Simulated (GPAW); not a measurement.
**Collinear magnetic orders of Ba2FeMoO6 with GPAW**

Wanted: the moments of Ba2FeMoO6 and the energy of each order that was tried.

Program: GPAW 26.7.0. Level of theory: PBE with U = 4.5 eV on Fe d and U = 2 eV on Mo d; plane waves with GPAW's PAW setups, scalar-relativistic. Results are calculated unless marked as measured.

### 1. Starting point

The structure is cubic, space group Fm-3m (No. 225). Conventional cell: a = 8.069 Å, b = 8.069 Å, c = 8.069 Å, α = 90.00°, β = 90.00°, γ = 90.00°. Nearest to Ba lie 12 O at 2.85 Å. Fe has 6 O at 2.07 Å nearest. Mo has 6 O at 1.96 Å nearest. O has 1 Mo at 1.96 Å and 1 Fe at 2.07 Å and 4 Ba at 2.85 Å nearest. Farther neighbours and most contacts between anions are not listed.

As a file:

```cif
data_structure
_symmetry_space_group_name_H-M 'P 1'
_symmetry_Int_Tables_number 1
_cell_length_a 5.7056
_cell_length_b 5.7056
_cell_length_c 5.7056
_cell_angle_alpha 60.000
_cell_angle_beta 60.000
_cell_angle_gamma 60.000
_cell_volume 131.34
loop_
_atom_site_label
_atom_site_type_symbol
_atom_site_fract_x
_atom_site_fract_y
_atom_site_fract_z
_atom_site_occupancy
Ba1 Ba 0.25000 0.25000 0.25000 1
Ba2 Ba 0.75000 0.75000 0.75000 1
Fe3 Fe 0.50000 0.50000 0.50000 1
Mo4 Mo 0.00000 0.00000 0.00000 1
O5 O 0.75680 0.24320 0.24320 1
O6 O 0.24320 0.75680 0.24320 1
O7 O 0.24320 0.75680 0.75680 1
O8 O 0.75680 0.24320 0.75680 1
O9 O 0.24320 0.24320 0.75680 1
O10 O 0.75680 0.75680 0.24320 1
```

### 2. Order 1, typed as ferro ++

Parallel moments need no larger cell; this start tests for a ferromagnetic state only. A Hubbard term is added for the open shell, at a value in common use.

Contents of order1.py:

```python
import json
import numpy as np
from ase import Atoms
from ase.parallel import paropen, parprint
from gpaw import GPAW

atoms = Atoms(['Ba', 'Ba', 'Fe', 'Mo', 'O', 'O', 'O', 'O', 'O', 'O'],
    cell=[[0.0, 4.0345, 4.0345],
         [4.0345, 0.0, 4.0345],
         [4.0345, 4.0345, 0.0]],
    scaled_positions=[[0.25, 0.25, 0.25],
         [0.75, 0.75, 0.75],
         [0.5, 0.5, 0.5],
         [0.0, 0.0, 0.0],
         [0.7568, 0.2432, 0.2432],
         [0.2432, 0.7568, 0.2432],
         [0.2432, 0.7568, 0.7568],
         [0.7568, 0.2432, 0.7568],
         [0.2432, 0.2432, 0.7568],
         [0.7568, 0.7568, 0.2432]],
    pbc=True,
    magmoms=[0.0, 0.0, 4.0, 2.0, 0.0, 0.0, 0.0, 0.0, 0.0, 0.0])
atoms.calc = GPAW(mode={'name': 'pw', 'ecut': 700},
    xc='PBE',
    kpts={'size': (8, 8, 8), 'gamma': True},
    occupations={'name': 'fermi-dirac', 'width': 0.05},
    convergence={'density': 1e-05, 'energy': 1e-05},
    maxiter=200,
    setups={'Fe': ':d,4.5', 'Mo': ':d,2.0'},
    txt='order1.txt')
e = atoms.get_potential_energy(force_consistent=True)
res = {'free_energy': e, 'energy_sigma0': atoms.get_potential_energy(), 'fermi_energy': atoms.calc.get_fermi_level()}
res['moments'] = atoms.get_magnetic_moments().tolist()
res['total'] = atoms.get_magnetic_moment()
parprint('site moments (muB):', np.round(res['moments'], 3))
parprint(f"total moment: {res['total']:.3f} muB")
parprint(f'free energy: {e:.6f} eV')
atoms.calc.write('order1.gpw')
with paropen('results.json', 'w') as f:
    json.dump(res, f)
```

Run with:

```sh
> OMP_NUM_THREADS=1 mpirun -n 4 gpaw python order1.py > order1.log
```

The log of the run:

```text
site moments (muB): [-2.000e-03 -2.000e-03  4.101e+00 -6.550e-01  6.700e-02  6.700e-02
  6.700e-02  6.700e-02  6.700e-02  6.700e-02]
total moment: 4.000 muB
free energy: -74.337469 eV

--- order1.txt ---
Input parameters:
  mode=PW(ecut=700),
  convergence={'density': 1e-05, 'energy': 1e-05},
  kpts=MonkhorstPack(size=(8, 8, 8), gamma=True),
  maxiter=200,
  occupations=Occupations(name='fermi-dirac', width=0.05),
  setups={'Fe': ':d,4.5', 'Mo': ':d,2.0'},
  xc=XC(name='PBE')

Diagonalizing LCAO Hamiltonian
Converting LCAO to pw mode

                          Ba
                    O
                     O
              O     Fe   O
                  O

                    O
             Ba

       Mo

Atoms  # Å, Bohr magnetons
|   | symbol |        x |        y |        z |    initial magnetic moments |
|---|--------|----------|----------|----------|-----------------------------|
| 0 |     Ba | 2.017250 | 2.017250 | 2.017250 | ( 0.0000,  0.0000,  0.0000) |
| 1 |     Ba | 6.051750 | 6.051750 | 6.051750 | ( 0.0000,  0.0000,  0.0000) |
| 2 |     Fe | 4.034500 | 4.034500 | 4.034500 | ( 0.0000,  0.0000,  4.0000) |
| 3 |     Mo | 0.000000 | 0.000000 | 0.000000 | ( 0.0000,  0.0000,  2.0000) |
| 4 |      O | 1.962381 | 4.034500 | 4.034500 | ( 0.0000,  0.0000,  0.0000) |
| 5 |      O | 4.034500 | 1.962381 | 4.034500 | ( 0.0000,  0.0000,  0.0000) |
| 6 |      O | 6.106619 | 4.034500 | 4.034500 | ( 0.0000,  0.0000,  0.0000) |
| 7 |      O | 4.034500 | 6.106619 | 4.034500 | ( 0.0000,  0.0000,  0.0000) |
| 8 |      O | 4.034500 | 4.034500 | 1.962381 | ( 0.0000,  0.0000,  0.0000) |
| 9 |      O | 4.034500 | 4.034500 | 6.106619 | ( 0.0000,  0.0000,  0.0000) |

Unit cell  # Å
| periodic |        x |        y |        z |  lengths |    angles |
|----------|----------|----------|----------|----------|-----------|
|      yes | 0.000000 | 4.034500 | 4.034500 | 5.705645 | 60.000000 |
|      yes | 4.034500 | 0.000000 | 4.034500 | 5.705645 | 60.000000 |
|      yes | 4.034500 | 4.034500 | 0.000000 | 5.705645 | 60.000000 |

Number of symmetries: 48

BZ-sampling:
  Number of BZ points: 512
  Number of IBZ points: 29

  Monkhorst-Pack size: [8, 8, 8]
  Monkhorst-Pack shift: [0.0625, 0.0625, 0.0625]

K-points  # in reciprocal-cell coordinates
|     |                                coordinates |     weight |
|-----|--------------------------------------------|------------|
|   0 | (  0.00000000,   0.00000000,   0.00000000) | 0.00195312 |
|   1 | (  0.12500000,   0.12500000,   0.00000000) | 0.01171875 |
|   2 | (  0.12500000,   0.12500000,   0.12500000) | 0.01562500 |
|   3 | (  0.25000000,   0.12500000,   0.12500000) | 0.02343750 |
|   4 | (  0.25000000,   0.25000000,   0.00000000) | 0.01171875 |
|   5 | (  0.25000000,   0.25000000,   0.12500000) | 0.04687500 |
|   6 | (  0.25000000,   0.25000000,   0.25000000) | 0.01562500 |
|   7 | (  0.37500000,   0.25000000,  -0.37500000) | 0.04687500 |
|   8 | (  0.37500000,   0.25000000,   0.12500000) | 0.04687500 |
|   9 | (  0.37500000,   0.25000000,   0.25000000) | 0.04687500 |
| ... |                                            |            |
|  28 | (  0.50000000,   0.50000000,   0.50000000) | 0.00781250 |

Plane wave coefficients: 5577
Cutoff: 700.0 eV

Spin-components: 2 (collinear spins)
Bands:           55
Projectors:      54
Spin-degeneracy: 1
Datatype:        complex128

Parallelization:
  kpt:    4
  domain: 1
  band:   1

Density:
  Valence electrons: 78.0
  Components: 2
  Grid points: [35 35 35]
  Charge: 0.0  # |e|

Potential:
  Grid points: [35 35 35]

species:
  Ba:
    name:    Barium
    Z:       56.0
    valence: 10
    core:    46
    charge:  0.0  # [|e|]
    compensation charges:
      type: gauss
      rc: 0.37  # [Å]
      lmax: 2
    cutoffs:
      filter: 2.06  # [Å]
      core: 2.33  # [Å]
    projectors
    | kind |    occ | energy [eV] | rcut [Å] |
    |------|--------|-------------|----------|
    |   5s |  2.000 |     -33.644 |    1.164 |
    |   6s |  2.000 |      -3.229 |    1.164 |
    |   5p |  6.000 |     -18.744 |    1.164 |
    |    p |        |       0.000 |    1.164 |
    |    d |        |       0.000 |    1.164 |
    |    d |        |      27.211 |    1.164 |

    Using partial waves for Ba as LCAO basis

  Fe:
    name:    Iron
    Z:       26.0
    valence: 8
    core:    18
    charge:  0.0  # [|e|]
    Hubbard: {U: 4.5,  # eV
              l: 2,
              scale: True}
    compensation charges:
      type: gauss
      rc: 0.33  # [Å]
      lmax: 2
    cutoffs:
      filter: 2.06  # [Å]
      core: 2.67  # [Å]
    projectors
    | kind |    occ | energy [eV] | rcut [Å] |
    |------|--------|-------------|----------|
    |   4s |  2.000 |      -5.291 |    1.164 |
    |   4p |  0.000 |      -1.326 |    1.058 |
    |   3d |  6.000 |      -7.505 |    1.058 |
    |    s |        |      21.920 |    1.164 |
    |    p |        |      25.885 |    1.058 |
    |    d |        |      19.706 |    1.058 |

    Using partial waves for Fe as LCAO basis

  Mo:
    name:    Molybdenum
    Z:       42.0
    valence: 14
    core:    28
    charge:  0.0  # [|e|]
    Hubbard: {U: 2.0,  # eV
              l: 2,
              scale: True}
    compensation charges:
      type: gauss
      rc: 0.38  # [Å]
      lmax: 2
    cutoffs:
      filter: 2.16  # [Å]
      core: 1.42  # [Å]
    projectors
    | kind |    occ | energy [eV] | rcut [Å] |
    |------|--------|-------------|----------|
    |   4s |  2.000 |     -64.307 |    1.238 |
    |   5s |  1.000 |      -4.084 |    1.238 |
    |   4p |  6.000 |     -38.491 |    1.296 |
    |   5p |  0.000 |      -1.044 |    1.296 |
    |   4d |  5.000 |      -3.754 |    1.296 |
    |    d |        |      23.458 |    1.296 |

    Using partial waves for Mo as LCAO basis

  O:
    name:    Oxygen
    Z:       8.0
    valence: 6
    core:    2
    charge:  0.0  # [|e|]
    compensation charges:
      type: gauss
      rc: 0.21  # [Å]
      lmax: 2
    cutoffs:
      filter: 1.17  # [Å]
      core: 0.83  # [Å]
    projectors
    | kind |    occ | energy [eV] | rcut [Å] |
    |------|--------|-------------|----------|
    |   2s |  2.000 |     -23.961 |    0.688 |
    |   2p |  4.000 |      -9.029 |    0.598 |
    |    s |        |       3.251 |    0.688 |
    |    p |        |      18.182 |    0.598 |
    |    d |        |       0.000 |    0.619 |

    Using partial waves for O as LCAO basis

Reference energy: -599554.326060  # eV

eigensolver:
  PPCG
  Converge bands: occupied
  niter=2

density mixing:
  MSR1-Mixer
  Pratt-step length: 0.05
  Maximum mixing coefficient: 0.75
  Old densities: 10
  SVD Regularization: 0.005
  Good broyden scale: 1.0
  Trust region scale: 1.0
  Backstep threshold: 4.0
  History deletion threshold: 6.0
  Fourier metric: weight=20.0, sigma=0.015

occupation numbers:
  Fermi-Dirac:
    width: 0.0500  # eV

poisson solver:
  ecut: 5600.0  # eV

xc functional:
  name: PBE with 2 nearest neighbor stencil

convergence criteria:
- Maximum integral of absolute [dens]ity change: 1e-05 electrons / valence electron
- Maximum [total energy] change in last 3 cyles: 1e-05 eV / valence electron
- Maximum integral of absolute [eigenst]ate change: 4e-08 eV^2 / valence electron
maximum number of iterations: 200

SCF iterations
|iter     |      energy | eigst |  dens |  magmom |
|---------|-------------|-------|-------|---------|
|iter:   1|  -82.188130 | +0.26 |       |  +6.0080|
|iter:   2|  -79.430811 | -0.93 | -0.80 |  +6.0076|
|iter:   3|  -74.413926 | -0.31 | -0.87 |  +5.9982|
|iter:   4|  -75.145626 | -1.12 | -1.17 |  +5.5262|
|iter:   5|  -73.916581 | -1.62 | -1.30 |  +5.5841|
|iter:   6|  -73.951672 | -1.93 | -1.49 |  +5.4963|
|iter:   7|  -73.971724 | -2.64 | -1.60 |  +5.1270|
|iter:   8|  -73.992541 | -3.46 | -2.10 |  +5.0069|
|iter:   9|  -74.094075 | -3.18 | -2.19 |  +4.6621|
|iter:  10|  -74.122142 | -4.13 | -2.05 |  +4.6232|
[... 52 iterations left out ...]
|iter:  63|  -74.273581 | -2.79 | -2.00 |  +4.3762|
|iter:  64|  -74.292465 | -3.71 | -2.08 |  +4.4294|
|iter:  65|  -74.331246 | -2.98 | -2.02 |  +4.0111|
|iter:  66|  -74.331079 | -4.03 | -2.69 |  +3.9674|
|iter:  67|  -74.331477c| -5.05 | -3.07 |  +4.0028|
|iter:  68|  -74.331536c| -5.38 | -3.39 |  +3.9963|
|iter:  69|  -74.331540c| -6.14 | -3.75 |  +4.0000|
|iter:  70|  -74.331541c| -7.43c| -4.33 |  +4.0008|
|iter:  71|  -74.331541c| -7.88c| -4.79 |  +4.0001|
|iter:  72|  -74.331541c| -8.00c| -5.14c|  +4.0000|

Converged in 72 steps
Energy contributions relative to reference atoms: (reference = -599554.326060)

Energy contributions:
  Kinetic:          68.113488
  Coulomb:         -70.079703
  Zero:              0.773605
  External:          0.000000
  Xc:              -73.133001
  Entropy:          -0.011858
  Spinorbit:         0.000000
  ----------------------------
  Free energy:     -74.337469
  Extrapolated:    -74.331541

dipole moment: (-30.638969, -30.638969, -30.638969)  # |e|*Ang

Total magnetic moment: (0.000000, 0.000000, 4.000004)

Local magnetic moments
|        x |        y |         z |
|----------|----------|-----------|
| 0.000000 | 0.000000 | -0.001857 |  # Ba   0
| 0.000000 | 0.000000 | -0.001857 |  # Ba   1
| 0.000000 | 0.000000 |  4.101420 |  # Fe   2
| 0.000000 | 0.000000 | -0.655063 |  # Mo   3
| 0.000000 | 0.000000 |  0.066952 |  # O    4
| 0.000000 | 0.000000 |  0.066952 |  # O    5
| 0.000000 | 0.000000 |  0.066952 |  # O    6
| 0.000000 | 0.000000 |  0.066952 |  # O    7
| 0.000000 | 0.000000 |  0.066952 |  # O    8
| 0.000000 | 0.000000 |  0.066952 |  # O    9

Fermi level: 9.776
Eigenvalues  # (at kpt = [0.000, 0.000, 0.000])
| band index |      eig [eV] | occ [0-1] |      eig [eV] | occ [0-1] |
|------------|---------------|-----------|---------------|-----------|
|          0 |       -53.300 |     1.000 |       -53.789 |     1.000 |
|        ... |               |           |               |           |
|         32 |         6.478 |     1.000 |         7.424 |     1.000 |
|         33 |         6.478 |     1.000 |         7.722 |     1.000 |
|         34 |         6.478 |     1.000 |         7.722 |     1.000 |
|         35 |         7.273 |     1.000 |         7.722 |     1.000 |
|         36 |         7.273 |     1.000 |         9.023 |     1.000 |
|         37 |         7.273 |     1.000 |         9.023 |     1.000 |
|         38 |         7.568 |     1.000 |         9.023 |     1.000 |
|         39 |         7.569 |     1.000 |        11.288 |     0.000 |
|         40 |         7.569 |     1.000 |        11.288 |     0.000 |
|         41 |        10.967 |     0.000 |        11.427 |     0.000 |
|         42 |        10.967 |     0.000 |        11.427 |     0.000 |
|         43 |        10.967 |     0.000 |        11.427 |     0.000 |
|         44 |        12.748 |     0.000 |        12.751 |     0.000 |
|         45 |        12.748 |     0.000 |        12.751 |     0.000 |
|         46 |        14.246 |     0.000 |        14.250 |     0.000 |
|         47 |        14.246 |     0.000 |        14.250 |     0.000 |
|        ... |               |           |               |           |
|         54 |        16.137 |     0.000 |        16.139 |     0.000 |

No gap
No difference between direct/indirect transitions
```

The job ended after 10 min (4 MPI ranks of Arm Neoverse V2, shared host; peak memory 1.5 GiB).

Spin moment in the augmentation sphere by atom:

```
atom  spin moment in the augmentation sphere (μB)
 Ba1                                         0.00
 Ba2                                         0.00
 Fe3                                         4.10
 Mo4                                        -0.66
  O5                                         0.07
  O6                                         0.07
  O7                                         0.07
  O8                                         0.07
  O9                                         0.07
 O10                                         0.07
```

Numbers from this step:

| Item | Value |
| --- | --- |
| magnetization | 4.000 μB |
| final state | ferrimagnetic |

On 1 Mo atom the moment turned against its typed sign.

After 72 cycles the largest moment stands at 4.10 μB.

(Part 1 of 2 ends here.)

[Logs and program files are shortened in this print: banners, set-up blocks, solver, clock and traceback lines can be left out without a mark of their own.]

[Logs are printed without paths, hosts, clocks, repeated set-up lines and the standing remarks that a program may print on its own settings, such as how far it seeks lower states.]

[Hosts, paths, dates, database ids (printed as entryN), source tags and the programs' standing remarks are cut or masked in the printed files.]

[Where a cell is said to come from a database of computed structures, the database is the Materials Project.]
